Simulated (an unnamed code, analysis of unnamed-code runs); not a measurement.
## C on an N site in AlN: charge-transition level, r2SCAN: cost of one run

unnamed code; plane-wave PAW DFT, r2SCAN; relaxation of all atoms of a defect supercell. The cell holds 72 atoms.

The input, relax1/input.yaml:

```yaml
relax:
  f_tol: 0.02
  max_steps: 80
  random_displacement: { amplitude: 0.02, seed: 359 }
crystal:
  lattice:
    - [9.32008479, 0.0, 0.0]
    - [-4.66004239, 8.07143019, 0.0]
    - [0.0, 0.0, 9.95690702]
  atoms:
    - { symbol: Al, position: [0.111111111, 0.222222222, 0.49959853] }
    - { symbol: Al, position: [0.222222222, 0.111111111, 0.24959853] }
    - { symbol: "N", position: [0.111111111, 0.222222222, 0.19040147] }
    - { symbol: "N", position: [0.222222222, 0.111111111, 0.44040147] }
    - { symbol: Al, position: [0.111111111, 0.222222222, 0.99959853] }
    - { symbol: Al, position: [0.222222222, 0.111111111, 0.74959853] }
    - { symbol: "N", position: [0.111111111, 0.222222222, 0.69040147] }
    - { symbol: "N", position: [0.222222222, 0.111111111, 0.94040147] }
    - { symbol: Al, position: [0.111111111, 0.555555556, 0.49959853] }
    - { symbol: Al, position: [0.222222222, 0.444444444, 0.24959853] }
    - { symbol: "N", position: [0.111111111, 0.555555556, 0.19040147] }
    - { symbol: "N", position: [0.222222222, 0.444444444, 0.44040147] }
    - { symbol: Al, position: [0.111111111, 0.555555556, 0.99959853] }
    - { symbol: Al, position: [0.222222222, 0.444444444, 0.74959853] }
    - { symbol: "N", position: [0.111111111, 0.555555556, 0.69040147] }
    - { symbol: "N", position: [0.222222222, 0.444444444, 0.94040147] }
    - { symbol: Al, position: [0.111111111, 0.888888889, 0.49959853] }
    - { symbol: Al, position: [0.222222222, 0.777777778, 0.24959853] }
    - { symbol: "N", position: [0.111111111, 0.888888889, 0.19040147] }
    - { symbol: "N", position: [0.222222222, 0.777777778, 0.44040147] }
    - { symbol: Al, position: [0.111111111, 0.888888889, 0.99959853] }
    - { symbol: Al, position: [0.222222222, 0.777777778, 0.74959853] }
    - { symbol: "N", position: [0.111111111, 0.888888889, 0.69040147] }
    - { symbol: "N", position: [0.222222222, 0.777777778, 0.94040147] }
    - { symbol: Al, position: [0.444444444, 0.222222222, 0.49959853] }
    - { symbol: Al, position: [0.555555556, 0.111111111, 0.24959853] }
    - { symbol: "N", position: [0.444444444, 0.222222222, 0.19040147] }
    - { symbol: "N", position: [0.555555556, 0.111111111, 0.44040147] }
    - { symbol: Al, position: [0.444444444, 0.222222222, 0.99959853] }
    - { symbol: Al, position: [0.555555556, 0.111111111, 0.74959853] }
    - { symbol: "N", position: [0.444444444, 0.222222222, 0.69040147] }
    - { symbol: "N", position: [0.555555556, 0.111111111, 0.94040147] }
    - { symbol: Al, position: [0.444444444, 0.555555556, 0.49959853] }
    - { symbol: Al, position: [0.555555556, 0.444444444, 0.24959853] }
    - { symbol: "N", position: [0.444444444, 0.555555556, 0.19040147] }
    - { symbol: C, position: [0.555555556, 0.444444444, 0.460488029] }
    - { symbol: Al, position: [0.444444444, 0.555555556, 0.99959853] }
    - { symbol: Al, position: [0.555555556, 0.444444444, 0.74959853] }
    - { symbol: "N", position: [0.444444444, 0.555555556, 0.69040147] }
    - { symbol: "N", position: [0.555555556, 0.444444444, 0.94040147] }
    - { symbol: Al, position: [0.444444444, 0.888888889, 0.49959853] }
    - { symbol: Al, position: [0.555555556, 0.777777778, 0.24959853] }
    - { symbol: "N", position: [0.444444444, 0.888888889, 0.19040147] }
    - { symbol: "N", position: [0.555555556, 0.777777778, 0.44040147] }
    - { symbol: Al, position: [0.444444444, 0.888888889, 0.99959853] }
    - { symbol: Al, position: [0.555555556, 0.777777778, 0.74959853] }
    - { symbol: "N", position: [0.444444444, 0.888888889, 0.69040147] }
    - { symbol: "N", position: [0.555555556, 0.777777778, 0.94040147] }
    - { symbol: Al, position: [0.777777778, 0.222222222, 0.49959853] }
    - { symbol: Al, position: [0.888888889, 0.111111111, 0.24959853] }
    - { symbol: "N", position: [0.777777778, 0.222222222, 0.19040147] }
    - { symbol: "N", position: [0.888888889, 0.111111111, 0.44040147] }
    - { symbol: Al, position: [0.777777778, 0.222222222, 0.99959853] }
    - { symbol: Al, position: [0.888888889, 0.111111111, 0.74959853] }
    - { symbol: "N", position: [0.777777778, 0.222222222, 0.69040147] }
    - { symbol: "N", position: [0.888888889, 0.111111111, 0.94040147] }
    - { symbol: Al, position: [0.777777778, 0.555555556, 0.49959853] }
    - { symbol: Al, position: [0.888888889, 0.444444444, 0.24959853] }
    - { symbol: "N", position: [0.777777778, 0.555555556, 0.19040147] }
    - { symbol: "N", position: [0.888888889, 0.444444444, 0.44040147] }
    - { symbol: Al, position: [0.777777778, 0.555555556, 0.99959853] }
    - { symbol: Al, position: [0.888888889, 0.444444444, 0.74959853] }
    - { symbol: "N", position: [0.777777778, 0.555555556, 0.69040147] }
    - { symbol: "N", position: [0.888888889, 0.444444444, 0.94040147] }
    - { symbol: Al, position: [0.777777778, 0.888888889, 0.49959853] }
    - { symbol: Al, position: [0.888888889, 0.777777778, 0.24959853] }
    - { symbol: "N", position: [0.777777778, 0.888888889, 0.19040147] }
    - { symbol: "N", position: [0.888888889, 0.777777778, 0.44040147] }
    - { symbol: Al, position: [0.777777778, 0.888888889, 0.99959853] }
    - { symbol: Al, position: [0.888888889, 0.777777778, 0.74959853] }
    - { symbol: "N", position: [0.777777778, 0.888888889, 0.69040147] }
    - { symbol: "N", position: [0.888888889, 0.777777778, 0.94040147] }
  host:
    repeats: [3, 3, 2]
    atoms:
      - { symbol: Al, position: [0.333333333, 0.666666667, 0.99919706] }
      - { symbol: Al, position: [0.666666667, 0.333333333, 0.49919706] }
      - { symbol: "N", position: [0.333333333, 0.666666667, 0.38080294] }
      - { symbol: "N", position: [0.666666667, 0.333333333, 0.88080294] }
total_charge: -1
basis:
  ecutwfc: 500
  xc_grid: 2
hamiltonian:
  xc: r2scan
kpoints:
  mp_grid: { grid: [1, 1, 1], shift: [0.25, 0.25, 0.25] }
scf:
  occupations: { method: fermi_dirac, width: 0.01 }
  max_iter: 120
output:
  forces: true
  charged_corrections:
    epsilon: [4.48, 4.48, 4.72]
    static_epsilon: [8.16, 8.16, 9.67]
    defect_position: [0.555556, 0.444444, 0.44]
checkpoint:
  write: "../relax1.run"
  compress: false
  write_wavefunctions: true
  write_every: 100000
```

On the command line:

```
> dft run input.yaml --threads 2 --pin off --max-ram 3768MiB --backend cpu --events-out ev --progress --plain --runs-dir out
```

For reference, a run of the same kind (72 atoms, 1 k-point, 216 bands, 18,913 plane waves and two spins; 44 SCF cycles) took 5 min and 2.6 GiB on the same hardware.

**Question.** How long does this run take on 2 threads of Arm Neoverse V2, shared host, and how much memory does it need?

A cutoff of 500 eV is a sphere of radius 11.5 Å⁻¹, so a cell of 749 Å³ holds about V·G³/6π² = 19,014 plane waves. At two electrons a band, the 288 electrons need 144 bands, and 72 more are carried. The run has 1 k-point, 216 bands and 18,913 plane waves. Taking the work of a cycle as k-points × spins × bands × plane waves, that is 0.5 times the reference, or 2.5 min at the reference's 44 cycles. The run needed 29 SCF cycles over 5 ionic steps, which makes it about 100 s. One copy of the wavefunctions takes 0.061 GiB at 16 bytes a coefficient, against 0.12 GiB in the reference; grids, projectors and work arrays come on top. Measured: about 2 min, with a peak of 1.6 GiB. The estimate holds within 25 %.

[Logs are printed without paths, hosts, clocks, repeated set-up lines and the standing remarks that a program may print on its own settings, such as how far it seeks lower states.]

[Hosts, paths, dates, database ids (printed as entryN), source tags and the programs' standing remarks are cut or masked in the printed files.]

[For some hosts the program warned that the k-mesh of the response run may be too coarse for force constants and the static dielectric constant; such warnings are not shown here.]
